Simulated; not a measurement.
# Electrostatic energy and pressure of the pseudo-ions in diamond-structure germanium, by the ion-sphere model

The energy breakdown of a plane-wave calculation contains a large negative entry called the Ewald term. It is the energy of the bare pseudo-ions, taken as point charges in a uniform compensating background. An estimate by hand shows where its size comes from, offers a rough check of the valence charge used in a run, and gives the pressure that the term exerts on the crystal.

## What remains when G = 0 is dropped

For a periodic charge density with Fourier components $\rho(\mathbf G)$ in a cell of volume $\Omega$, Poisson's equation gives the potential $\rho(\mathbf G)/\varepsilon_0G^2$. The Coulomb energy of ions and electrons together is therefore

$$E_C=\frac{\Omega}{2\varepsilon_0}\sum_{\mathbf G}\frac{|\rho_{\rm ion}(\mathbf G)+\rho_{\rm el}(\mathbf G)|^2}{G^2},$$

less the infinite self-energies of the point ions. Expanding the square gives the ion-ion, ion-electron and electron-electron energies. Each diverges at $\mathbf G=0$, but the divergences cancel because the cell is neutral, so the code omits them all. (A pseudopotential is not Coulombic near the nucleus; the finite remainder this leaves at $\mathbf G=0$ is counted separately.)

A uniform background changes only the component $\rho(0)$. The ion-ion sum without $\mathbf G=0$ is thus the energy of ions of charge $Ze$ in a uniform background of density $-ne$, with $n=Z/V_a$ and $V_a$ the volume an atom.

## The neutral sphere

Both atoms of the germanium cell are equivalent, so each has a Wigner-Seitz cell of volume $V_a$, which is neutral. The model replaces this cell by a sphere of equal volume:

$$r_s=\left(\frac{3V_a}{4\pi}\right)^{1/3}.$$

By Gauss's law a neutral sphere has no field outside itself. The second approximation is to neglect all interaction between spheres, which would be exact if they did not overlap.

The attraction between the ion and its own background is

$$E_1=-\frac{Ze^2}{4\pi\varepsilon_0}\int_0^{r_s}\frac{n}{r}\,4\pi r^2\,dr=-\frac{3}{2}\,\frac{Z^2e^2}{4\pi\varepsilon_0r_s}.$$

For the self-energy, the background is built up shell by shell. The charge inside radius $r$ has magnitude $Ze(r/r_s)^3$, and the next shell adds $3Ze\,r^2dr/r_s^3$:

$$E_2=\frac{Z^2e^2}{4\pi\varepsilon_0}\,\frac{3}{r_s^6}\int_0^{r_s}r^4\,dr=+\frac{3}{5}\,\frac{Z^2e^2}{4\pi\varepsilon_0r_s}.$$

The sum is

$$E=-\frac{9}{10}\,\frac{Z^2e^2}{4\pi\varepsilon_0r_s}.$$

At fixed $Z$, $E\propto V_a^{-1/3}$, hence

$$P=-\frac{dE}{dV_a}=\frac{E}{3V_a}.$$

## The sign of the error

Let $u(r)$ be the potential of one neutral sphere. The charge enclosed within any $r<r_s$ is positive, so the field points outward and $u$ falls to zero at $r_s$; inside, $u>0$. Let $N(\mathbf r)$ be the number of spheres that cover a point. The true charge density is the sum of all the spheres plus a correction $\delta=ne(N-1)$, which removes background where spheres overlap and supplies it where there are gaps.

In diamond no ion lies inside a neighbour's sphere, as shown below. The interaction of the overlapping spheres, counted once per pair, then contributes $-\tfrac12ne\int(N-1)u\,dV$ an atom. The interaction of $\delta$ with the spheres contributes twice this amount with the opposite sign. With $U_\delta$ the self-energy of $\delta$ an atom,

$$E_{\rm lattice}=E+\frac{ne}{2}\int_{r<r_s}(N-1)\,u\,dV+U_\delta .$$

Neither correction can be negative: $N\ge1$ inside a sphere, and $U_\delta$ is a sum of squares. The ion-sphere energy is a lower bound, known in general as the Lieb-Narnhofer bound.

## Numbers for germanium

The volume comes from a computed relaxation, whose starting structure came from the Crystallography Open Database. The charge $Z$ counts the 3d electrons as valence, together with the 4s and 4p electrons.

| quantity | symbol | value | unit | origin |
| --- | --- | --- | --- | --- |
| volume an atom | $V_a$ | 22.847 | Å³ | computed [1] |
| valence charge of the Ge pseudo-ion | $Z$ | 14 | e | property of the data set used in the run |

[1] Computed: unnamed code, plane-wave PAW DFT, r2SCAN; relaxation of a reference phase for chemical potentials.

Constants: $e^2/4\pi\varepsilon_0$ = 14.4 eV Å; 160.22 GPa per eV/Å³.

The runs behind the computed values (settings):

| task | program | k mesh | cutoff | occupations | volume an atom (Å³) |
| --- | --- | --- | --- | --- | --- |
| relaxation | unnamed code | 12×12×12 | 500 eV | fermi-dirac 0.05 eV | 22.847 |

The radius of the sphere is

$$r_s=\left(\frac{3\times22.847\ \text{Å}^3}{4\pi}\right)^{1/3}=1.7603\ \text{Å}.$$

The attraction of the ion to its sphere is

$$E_1=-\frac{1.5\times14^2\times14.400\ \text{eV Å}}{1.7603\ \text{Å}}=-2405.0\ \text{eV},$$

and the self-energy of the sphere is

$$E_2=\frac{0.6\times14^2\times14.400\ \text{eV Å}}{1.7603\ \text{Å}}=962.02\ \text{eV}.$$

Together they give, for each atom,

$$E=-2405.0\ \text{eV}+962.02\ \text{eV}=-1443.0\ \text{eV}.$$

With 1 eV/Å³ = 160.22 GPa, the pressure is

$$P=\frac{-1443.0\ \text{eV}}{3\times22.847\ \text{Å}^3}\times160.22\ \frac{\text{GPa}}{\text{eV/Å}^3}=-3373\ \text{GPa}.$$

The negative sign means that this term pulls the crystal together.

| quantity | estimate | reference | unit | estimate less reference |
| --- | --- | --- | --- | --- |
| electrostatic energy an atom, against the Ewald sum of the run | −1443.0 | −1339.5 (a) | eV | −100 (−7.7 %) |

(a) Full calculation, as in [1].

The reference is the Ewald sum of the same run, with the same charge and volume. For point charges this sum is exact, so the density functional enters only through the volume, which both values share. The estimate is too low by about 100 eV, or 7.7 %, in the direction the bound requires. The lattice sum also scales as one over length, so the pressure is too strong by the same percentage.

## What the miss says about germanium

The miss is geometric. The cubic cell of diamond holds eight atoms, so its edge is $2V_a^{1/3}$. Nearest neighbours are a quarter of the body diagonal apart, about $0.87\,V_a^{1/3}$. The sphere radius is about $0.62\,V_a^{1/3}$: too short to reach the neighbouring ion, but well beyond the midpoint at $0.43\,V_a^{1/3}$. The spheres therefore overlap along the bonds, while the large interstices of the open structure remain uncovered. The overlaps alone give the first positive correction derived above; overlaps and gaps together give the second, $U_\delta$. Their separate sizes are not evaluated here.

Since $Z$ and the length scale cancel from the ratio of model to lattice sum, every element in the diamond structure has the same percentage error. The miss measures the openness of the lattice, not the strength of germanium's bonds. In a uniform background, a lattice with more nearly spherical cells would have the lower energy at the same volume. That germanium nevertheless has four neighbours an atom shows that its real electrons cannot be treated as such a background: the 3d electrons stay close to the ions, and the outer four gather in directed bonds.

Neither the energy nor the pressure of this term has a meaning alone, since both depend on which electrons are counted as valence. With the 3d electrons assigned to the core, $Z$ would be 4 and the term about twelve times smaller, though the crystal would be the same. Only the sum with the Hartree and ion-electron terms is free of the convention for $\mathbf G=0$, and those terms cancel most of the inward pressure. The model gives the scale of the Ewald term, but it cannot rank crystal structures: even an error of half a per cent would far exceed their energy differences, so the exact lattice sum is needed.

Cost of the run (cell relaxation, r2SCAN, Ge, 2 atoms, k-mesh 12×12×12, cutoff 500 eV): 26 s of wall time on 1 thread of Arm Neoverse V2, shared host.
